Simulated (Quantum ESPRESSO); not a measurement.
# ZrO2 (Cubic zirconia): modes at Γ and the response to a field, part 4 of 5

Which modes does ZrO2 (Cubic zirconia) have at the zone centre?

Quantum ESPRESSO 7.5; DFT PBE, scalar-relativistic, plane waves, GBRV ultrasoft pseudopotentials.

So far. Step 5 (Zone-centre response): The acoustic modes at Γ come out as far as 1.0 cm⁻¹ from zero, where they should vanish, a small numerical error; the Born charges miss their sum rule by 0.0013 e, which is good. Step 6 (Zone-centre analysis): The rule moves no optical mode by more than 0.1 cm⁻¹.

The database entry behind the starting cell differs from later determinations by our own check (about 0.5 % short), so it need not match the best structure at ambient conditions.

## 9. Modes along a direction of q (1 0 0)

A longitudinal polar mode sets up a macroscopic field that stiffens it; the term hangs on the direction from which q goes to zero.

dynmat.in reads:

```
&INPUT
  fildyn = 'g.dyn'
  asr    = 'simple'
  fileig = 'dynmat.eig'
  q(1)   = 1.0
  q(2)   = 0.0
  q(3)   = 0.0
/
```

Command:

```
> dynmat.x -in dynmat.in > dynmat.out
```

Log:

```text
[banner, memory and clock lines left out]
Program DYNMAT v.7.5

     Reading Dynamical Matrix from file g.dyn
     ...Force constants read
     ...epsilon and Z* read

     Polarizability (A^3 units)
     multiply by 0.384342 for Clausius-Mossotti correction
        12.807332   -0.000000    0.000000
        -0.000000   12.807332    0.000000
         0.000000    0.000000   12.807332

     IR activities are in (D/A)^2/amu units

# mode   [cm-1]    [THz]      IR
    1      0.00    0.0000    0.0000
    2      0.00    0.0000    0.0000
    3      0.00    0.0000    0.0000
    4    218.24    6.5427   32.2222
    5    218.24    6.5427   32.2222
    6    550.05   16.4902    0.0000
    7    550.05   16.4902    0.0000
    8    550.05   16.4902    0.0000
    9    633.32   18.9863   32.2222

[end of the log left out, with the tail of the file of modes that dynmat.x writes under the same name]
```

It took 0.47 s on 1 thread of Arm Neoverse V2, shared host.

Numbers from this step:

| Item | Value |
| --- | --- |
| highest mode moved by the LO-TO term | 633.3 cm⁻¹ |

Zone-centre frequencies as printed; negative means imaginary. Modes:

```csv
mode,frequency (cm⁻¹)
1,0
2,0
3,0
4,218.2
5,218.2
6,550
7,550
8,550
9,633.3
```

The field moves one mode, from 218 to 633 cm⁻¹; the others stay.

## 10. Self-consistent run for the response, volume × 0.94

Bonds stiffen under compression, so frequencies follow the volume; the atoms are not relaxed anew.

scf.in reads:

```
&CONTROL
  calculation = 'scf'
  prefix      = 'x'
  outdir      = './tmp'
  pseudo_dir  = './pseudo'
  tprnfor     = .true.
  tstress     = .true.
/
&SYSTEM
  ibrav       = 0
  nat         = 3
  ntyp        = 2
  ecutwfc     = 55.0
  ecutrho     = 440.0
  occupations = 'fixed'
  nbnd        = 14
/
&ELECTRONS
  conv_thr         = 1.0d-12
  mixing_beta      = 0.7
  electron_maxstep = 100
/
ATOMIC_SPECIES
 Zr     91.2240  Zr.upf
 O      15.9990  O.upf
CELL_PARAMETERS angstrom
    -2.506155962    0.000000000    2.506155962
     0.000000000    2.506155962    2.506155962
    -2.506155962    2.506155962    0.000000000
ATOMIC_POSITIONS crystal
 Zr     0.000000000   0.000000000   0.000000000
 O      0.750000000   0.750000000   0.750000000
 O      0.250000000   0.250000000   0.250000000
K_POINTS automatic
 8 8 8 0 0 0
```

Command:

```
> OMP_NUM_THREADS=1 mpirun -n 4 pw.x -nk 4 -in scf.in > scf.out
```

Log:

```text
[banners, grids, parts of the stress and lines that vanish by symmetry left out]
[banner, memory and clock lines left out]
Program PWSCF v.7.5

[...]
kinetic-energy cutoff     =      55.0000  Ry
     charge density cutoff     =     440.0000  Ry
     scf convergence threshold =      1.0E-12
[...]
Exchange-correlation= SLA  PW   PBE  PBE
                           (   1   4   3   4   0   0   0)
[...]
48 Sym. Ops., with inversion, found
[...]
number of k points=    29
[...]
End of self-consistent calculation
[...]
highest occupied, lowest unoccupied level (ev):    13.0192   16.5111
!    total energy              =    -164.19609416 Ry
[...]
convergence has been achieved in  18 iterations
[...]
atom    1 type  1   force =     0.00000000    0.00000000    0.00000000
     atom    2 type  2   force =     0.00000000    0.00000000   -0.00000000
     atom    3 type  2   force =    -0.00000000   -0.00000000    0.00000000
     Total force =     0.000000     Total SCF correction =     0.000000
[...]
total   stress  (Ry/bohr**3)                   (kbar)     P=      164.58
[...]
XML data file, charge density, pseudopotentials, collected wavefunctions
```

The job ended after 5.6 s (4 MPI ranks).

Numbers from this step:

```
volume per atom   : 10.49 Å³
pressure          : 16.46 GPa
gap on the k-mesh : 3.492 eV
```

## 11. Linear response at Γ, volume × 0.94

It starts from a fresh copy of the ground state of step 10.

ph.in reads:

```
phonons
&INPUTPH
  prefix = 'x'
  outdir = './tmp'
  fildyn = 's.dyn'
  tr2_ph = 1.0d-18
  epsil  = .true.
/
0.000000000000 0.000000000000 0.000000000000
```

Command:

```
> OMP_NUM_THREADS=1 mpirun -n 4 ph.x -nk 4 -in ph.in > ph.out
```

Log:

```text
[banners, grids, parts of the stress and lines that vanish by symmetry left out]
[banner, memory and clock lines left out]
Program PHONON v.7.5

     ./tmp/x.save/

     IMPORTANT: XC functional enforced from input :
     Exchange-correlation= PBE
                           (   1   4   3   4   0   0   0)
     Any further DFT definition will be discarded
     Please, verify this is what you really want

     G-vector sticks info

     Check: negative core charge=   -0.000001

     negative rho (up, down):  6.558E-02 0.000E+00
     Reading collected, re-writing distributed wavefunctions in ./tmp/

     Number and degeneracy of irreps per q-point
       N         xq(1)         xq(2)         xq(3)   N irreps
       1   0.000000000   0.000000000   0.000000000       3
        3   3   3

     Calculation of q =    0.0000000   0.0000000   0.0000000

     phonons

     bravais-lattice index     =            0
     lattice parameter (alat)  =       6.6976  a.u.
     unit-cell volume          =     212.4471 (a.u.)^3
     number of atoms/cell      =            3
     number of atomic types    =            2
     kinetic-energy cut-off    =      55.0000  Ry
     charge density cut-off    =     440.0000  Ry
     convergence threshold     =      1.0E-18
     beta                      =       0.7000
     number of iterations used =            4
     Exchange-correlation= PBE
                           (   1   4   3   4   0   0   0)

     celldm(1)=    6.69764  celldm(2)=    0.00000  celldm(3)=    0.00000
     celldm(4)=    0.00000  celldm(5)=    0.00000  celldm(6)=    0.00000

     crystal axes: (cart. coord. in units of alat)
               a(1) = ( -0.7071  0.0000  0.7071 )
               a(2) = (  0.0000  0.7071  0.7071 )
               a(3) = ( -0.7071  0.7071  0.0000 )

     reciprocal axes: (cart. coord. in units 2 pi/alat)
               b(1) = ( -0.7071 -0.7071  0.7071 )
               b(2) = (  0.7071  0.7071  0.7071 )
               b(3) = ( -0.7071  0.7071 -0.7071 )

     Atoms inside the unit cell:

     Cartesian axes

     site n.  atom      mass           positions (alat units)
        1  Zr     91.2240   tau(    1) = (    0.00000    0.00000    0.00000  )
        2  O      15.9990   tau(    2) = (   -1.06066    1.06066    1.06066  )
        3  O      15.9990   tau(    3) = (   -0.35355    0.35355    0.35355  )

     Computing dynamical matrix for
                    q = (   0.0000000   0.0000000   0.0000000 )

     49 Sym.Ops. (with q -> -q+G )

     G cutoff =  499.9618  (  33079 G-vectors)     FFT grid: ( 45, 45, 45)
     G cutoff =  249.9809  (  11647 G-vectors)  smooth grid: ( 32, 32, 32)
     number of k points=    29
                       cart. coord. in units 2pi/alat
        k(    1) = (   0.0000000   0.0000000   0.0000000), wk =   0.0039062
        k(    2) = (  -0.0883883   0.0883883  -0.0883883), wk =   0.0312500
        k(    3) = (  -0.1767767   0.1767767  -0.1767767), wk =   0.0312500
        [... further k-points left out ...]

     PseudoPot. # 1 for Zr read from file:
     ./pseudo/Zr.upf
     Pseudo is Ultrasoft + core correction, Zval = 12.0
     Using radial grid of  887 points,  6 beta functions with:
                l(1) =   0
                l(2) =   0
                l(3) =   1
                l(4) =   1
                l(5) =   2
                l(6) =   2
     Q(r) pseudized with  6 coefficients,  rinner =    1.200   1.200   1.200
                                                       1.200   1.200

     PseudoPot. # 2 for O  read from file:
     ./pseudo/O.upf
     Pseudo is Ultrasoft + core correction, Zval =  6.0
     Using radial grid of  737 points,  5 beta functions with:
                l(1) =   0
                l(2) =   0
                l(3) =   1
                l(4) =   1
                l(5) =   2
     Q(r) pseudized with  8 coefficients,  rinner =    0.900   0.900   0.900
                                                       0.900   0.900

     Mode symmetry, O_h (m-3m)  point group:

     Electric field:
     Dielectric constant
     Born effective charges as d Force / d E

     Atomic displacements:
     There are    3 irreducible representations

     Representation     1      3 modes -  To be done

     Representation     2      3 modes -  To be done

     Representation     3      3 modes -  To be done

     Alpha used in Ewald sum =   2.8000

     negative rho (up, down):  6.558E-02 0.000E+00

     Electric Fields Calculation

      iter #   1   av.it.:   7.0
      thresh= 1.000E-02 alpha_mix =  0.700 |ddv_scf|^2 =  2.282E-08

      iter #   2   av.it.:  12.8
      thresh= 1.511E-05 alpha_mix =  0.700 |ddv_scf|^2 =  1.165E-09

      iter #   3   av.it.:  12.2
      thresh= 3.413E-06 alpha_mix =  0.700 |ddv_scf|^2 =  1.263E-10

      iter #   4   av.it.:  12.2
      thresh= 1.124E-06 alpha_mix =  0.700 |ddv_scf|^2 =  4.709E-12

      iter #   5   av.it.:  12.0
      thresh= 2.170E-07 alpha_mix =  0.700 |ddv_scf|^2 =  4.969E-14

      iter #   6   av.it.:  12.9
      thresh= 2.229E-08 alpha_mix =  0.700 |ddv_scf|^2 =  3.246E-16

      iter #   7   av.it.:  11.8
      thresh= 1.802E-09 alpha_mix =  0.700 |ddv_scf|^2 =  3.273E-17

      iter #   8   av.it.:  12.1
      thresh= 5.721E-10 alpha_mix =  0.700 |ddv_scf|^2 =  1.339E-19

     End of electric fields calculation

          Dielectric constant in cartesian axis

          (       5.730536389      -0.000000000      -0.000000000 )
          (      -0.000000000       5.730536389       0.000000000 )
          (      -0.000000000       0.000000000       5.730536389 )

          Effective charges (d Force / dE) in cartesian axis without acoustic sum rule applied (asr)

           atom    1  Zr    Mean Z*:        5.76547
      Ex  (        5.76547        0.00000        0.00000 )
      Ey  (        0.00000        5.76547       -0.00000 )
      Ez  (        0.00000       -0.00000        5.76547 )
           atom    2  O     Mean Z*:       -2.88207
      Ex  (       -2.88207       -0.00000       -0.00000 )
      Ey  (       -0.00000       -2.88207        0.00000 )
      Ez  (       -0.00000        0.00000       -2.88207 )
           atom    3  O     Mean Z*:       -2.88207
      Ex  (       -2.88207        0.00000       -0.00000 )
      Ey  (       -0.00000       -2.88207        0.00000 )
      Ez  (       -0.00000        0.00000       -2.88207 )

          Effective charges Sum: Mean:        0.00133
              0.00133       -0.00000       -0.00000
             -0.00000        0.00133        0.00000
             -0.00000        0.00000        0.00133

          Effective charges (d Force / dE) in cartesian axis with asr applied:
           atom    1  Zr    Mean Z*:        5.76503
      E*x (        5.76503        0.00000        0.00000 )
      E*y (        0.00000        5.76503       -0.00000 )
      E*z (        0.00000       -0.00000        5.76503 )
           atom    2  O     Mean Z*:       -2.88252
      E*x (       -2.88252       -0.00000       -0.00000 )
      E*y (       -0.00000       -2.88252        0.00000 )
      E*z (       -0.00000        0.00000       -2.88252 )
           atom    3  O     Mean Z*:       -2.88252
      E*x (       -2.88252        0.00000       -0.00000 )
      E*y (       -0.00000       -2.88252        0.00000 )
      E*z (       -0.00000        0.00000       -2.88252 )

     Representation #   1 modes #   1   2   3

     Self-consistent Calculation

      iter #   1   av.it.:   7.0
      thresh= 1.000E-02 alpha_mix =  0.700 |ddv_scf|^2 =  7.501E-07

      iter #   2   av.it.:  12.8
      thresh= 8.661E-05 alpha_mix =  0.700 |ddv_scf|^2 =  1.836E-08

      iter #   3   av.it.:  12.5
      thresh= 1.355E-05 alpha_mix =  0.700 |ddv_scf|^2 =  1.694E-11

      iter #   4   av.it.:  12.7
      thresh= 4.115E-07 alpha_mix =  0.700 |ddv_scf|^2 =  4.613E-13

      iter #   5   av.it.:  11.8
      thresh= 6.792E-08 alpha_mix =  0.700 |ddv_scf|^2 =  9.968E-16

      iter #   6   av.it.:  12.0
      thresh= 3.157E-09 alpha_mix =  0.700 |ddv_scf|^2 =  5.436E-17

[...]
End of self-consistent calculation

     Convergence has been achieved

     Representation #   2 modes #   4   5   6

     Self-consistent Calculation

[...]
End of self-consistent calculation

     Convergence has been achieved

     Representation #   3 modes #   7   8   9

     Self-consistent Calculation

[...]
iter #   2   av.it.:  13.0
      thresh= 8.684E-05 alpha_mix =  0.700 |ddv_scf|^2 =  4.540E-08

      iter #   3   av.it.:  12.9
      thresh= 2.131E-05 alpha_mix =  0.700 |ddv_scf|^2 =  3.558E-10

      iter #   4   av.it.:  12.9
      thresh= 1.886E-06 alpha_mix =  0.700 |ddv_scf|^2 =  1.435E-12

      iter #   5   av.it.:  12.7
      thresh= 1.198E-07 alpha_mix =  0.700 |ddv_scf|^2 =  2.438E-14

      iter #   6   av.it.:  12.7
      thresh= 1.561E-08 alpha_mix =  0.700 |ddv_scf|^2 =  6.729E-16

      iter #   7   av.it.:  12.7
      thresh= 2.594E-09 alpha_mix =  0.700 |ddv_scf|^2 =  5.391E-18

      iter #   8   av.it.:  12.6
      thresh= 2.322E-10 alpha_mix =  0.700 |ddv_scf|^2 =  2.766E-19

     End of self-consistent calculation

     Convergence has been achieved

     Number of q in the star =    1
     List of q in the star:
          1   0.000000000   0.000000000   0.000000000

          Dielectric constant in cartesian axis

          (       5.730536389      -0.000000000      -0.000000000 )
          (      -0.000000000       5.730536389       0.000000000 )
          (      -0.000000000       0.000000000       5.730536389 )

          Effective charges (d Force / dE) in cartesian axis without acoustic sum rule applied (asr)

           atom    1  Zr    Mean Z*:        5.76547
      Ex  (        5.76547        0.00000        0.00000 )
      Ey  (        0.00000        5.76547       -0.00000 )
      Ez  (        0.00000       -0.00000        5.76547 )
           atom    2  O     Mean Z*:       -2.88207
      Ex  (       -2.88207       -0.00000       -0.00000 )
      Ey  (       -0.00000       -2.88207        0.00000 )
      Ez  (       -0.00000        0.00000       -2.88207 )
           atom    3  O     Mean Z*:       -2.88207
      Ex  (       -2.88207        0.00000       -0.00000 )
      Ey  (       -0.00000       -2.88207        0.00000 )
      Ez  (       -0.00000        0.00000       -2.88207 )

          Effective charges Sum: Mean:        0.00133
              0.00133       -0.00000       -0.00000
             -0.00000        0.00133        0.00000
             -0.00000        0.00000        0.00133

          Effective charges (d Force / dE) in cartesian axis with asr applied:
           atom    1  Zr    Mean Z*:        5.76503
      E*x (        5.76503        0.00000        0.00000 )
      E*y (        0.00000        5.76503       -0.00000 )
      E*z (        0.00000       -0.00000        5.76503 )
           atom    2  O     Mean Z*:       -2.88252
      E*x (       -2.88252       -0.00000       -0.00000 )
      E*y (       -0.00000       -2.88252        0.00000 )
      E*z (       -0.00000        0.00000       -2.88252 )
           atom    3  O     Mean Z*:       -2.88252
      E*x (       -2.88252        0.00000       -0.00000 )
      E*y (       -0.00000       -2.88252        0.00000 )
      E*z (       -0.00000        0.00000       -2.88252 )

     Diagonalizing the dynamical matrix

     q = (    0.000000000   0.000000000   0.000000000 )

 **************************************************************************
     freq (    1) =       0.051819 [THz] =       1.728489 [cm-1]
     freq (    2) =       0.051819 [THz] =       1.728489 [cm-1]
     freq (    3) =       0.051819 [THz] =       1.728489 [cm-1]
     freq (    4) =       8.597729 [THz] =     286.789382 [cm-1]
     freq (    5) =       8.597729 [THz] =     286.789382 [cm-1]
     freq (    6) =       8.597729 [THz] =     286.789382 [cm-1]
     freq (    7) =      18.071218 [THz] =     602.790956 [cm-1]
     freq (    8) =      18.071218 [THz] =     602.790956 [cm-1]
     freq (    9) =      18.071218 [THz] =     602.790956 [cm-1]
 **************************************************************************

     Mode symmetry, O_h (m-3m)  point group:

     freq (   1-   3) =          1.7  [cm-1]   --> T_1u G_15  G_4- I
     freq (   4-   6) =        286.8  [cm-1]   --> T_1u G_15  G_4- I
     freq (   7-   9) =        602.8  [cm-1]   --> T_2g G_25' G_5+ R
```

The job ended after 80 s (4 MPI ranks; 5.3 min of CPU time).

Numbers from this step:

| Property | Result |
| --- | --- |
| miss of the charge sum rule | 0.001330 e |
| largest acoustic frequency at the zone centre before the sum rule | 1.73 cm⁻¹ |
| highest optical zone-centre mode (no LO-TO term) | 602.8 cm⁻¹ |
| lowest optical zone-centre mode | 286.8 cm⁻¹ |
| mean high-frequency dielectric constant | 5.731 |
| largest Born charge in size (third of the trace) | 5.766 e |

Born charge (rows field, columns displacement), before the sum rule (e), principal values of the symmetric part by kind of site:

```csv
atom,atoms with these values,low,middle,high,mean
Zr1,1,5.77,5.77,5.77,5.77
O2,2,-2.88,-2.88,-2.88,-2.88
```

In full for Zr1:

```
5.77 0.00 0.00
0.00 5.77 0.00
0.00 0.00 5.77
```

High-frequency dielectric tensor:

```
5.73 0.00 0.00
0.00 5.73 0.00
0.00 0.00 5.73
```

The highest optical mode without the LO-TO term lies at 602.8 cm⁻¹, and the lowest at 286.8 cm⁻¹.

## 12. Ground state, volume × 0.97

scf.in, as its differences from that of step 10:

```diff
@@ -26,5 +26,5 @@
 CELL_PARAMETERS angstrom
-    -2.506155962    0.000000000    2.506155962
-     0.000000000    2.506155962    2.506155962
-    -2.506155962    2.506155962    0.000000000
+    -2.532538490    0.000000000    2.532538490
+     0.000000000    2.532538490    2.532538490
+    -2.532538490    2.532538490    0.000000000
 ATOMIC_POSITIONS crystal
```

Command:

```
> OMP_NUM_THREADS=1 mpirun -n 4 pw.x -nk 4 -in scf.in > scf.out
```

Log:

```text
[banners, grids, parts of the stress and lines that vanish by symmetry left out]
[banner, memory and clock lines left out]
Program PWSCF v.7.5

[...]
kinetic-energy cutoff     =      55.0000  Ry
     charge density cutoff     =     440.0000  Ry
     scf convergence threshold =      1.0E-12
[...]
Exchange-correlation= SLA  PW   PBE  PBE
                           (   1   4   3   4   0   0   0)
[...]
48 Sym. Ops., with inversion, found
[...]
number of k points=    29
[...]
End of self-consistent calculation
[...]
highest occupied, lowest unoccupied level (ev):    12.4904   15.8972
!    total energy              =    -164.20166079 Ry
[...]
convergence has been achieved in  16 iterations
[...]
atom    1 type  1   force =    -0.00000000   -0.00000000   -0.00000000
     atom    2 type  2   force =     0.00000000   -0.00000000    0.00000000
     atom    3 type  2   force =    -0.00000000    0.00000000   -0.00000000
     Total force =     0.000000     Total SCF correction =     0.000000
[...]
total   stress  (Ry/bohr**3)                   (kbar)     P=       74.87
[...]
XML data file, charge density, pseudopotentials, collected wavefunctions
```

The job ended after 5.3 s (4 MPI ranks).

This step gave:

```
volume per atom   : 10.83 Å³
pressure          : 7.487 GPa
gap on the k-mesh : 3.407 eV
```

(Continued in part 5 of 5.)

[Host names and launcher messages were left out of these logs when they were recorded.]

[Logs are printed without paths, hosts, clocks, repeated set-up lines and the standing remarks that a program may print on its own settings, such as how far it seeks lower states.]

[Hosts, paths, dates, database ids (printed as entryN), source tags and the programs' standing remarks are cut or masked in the printed files.]
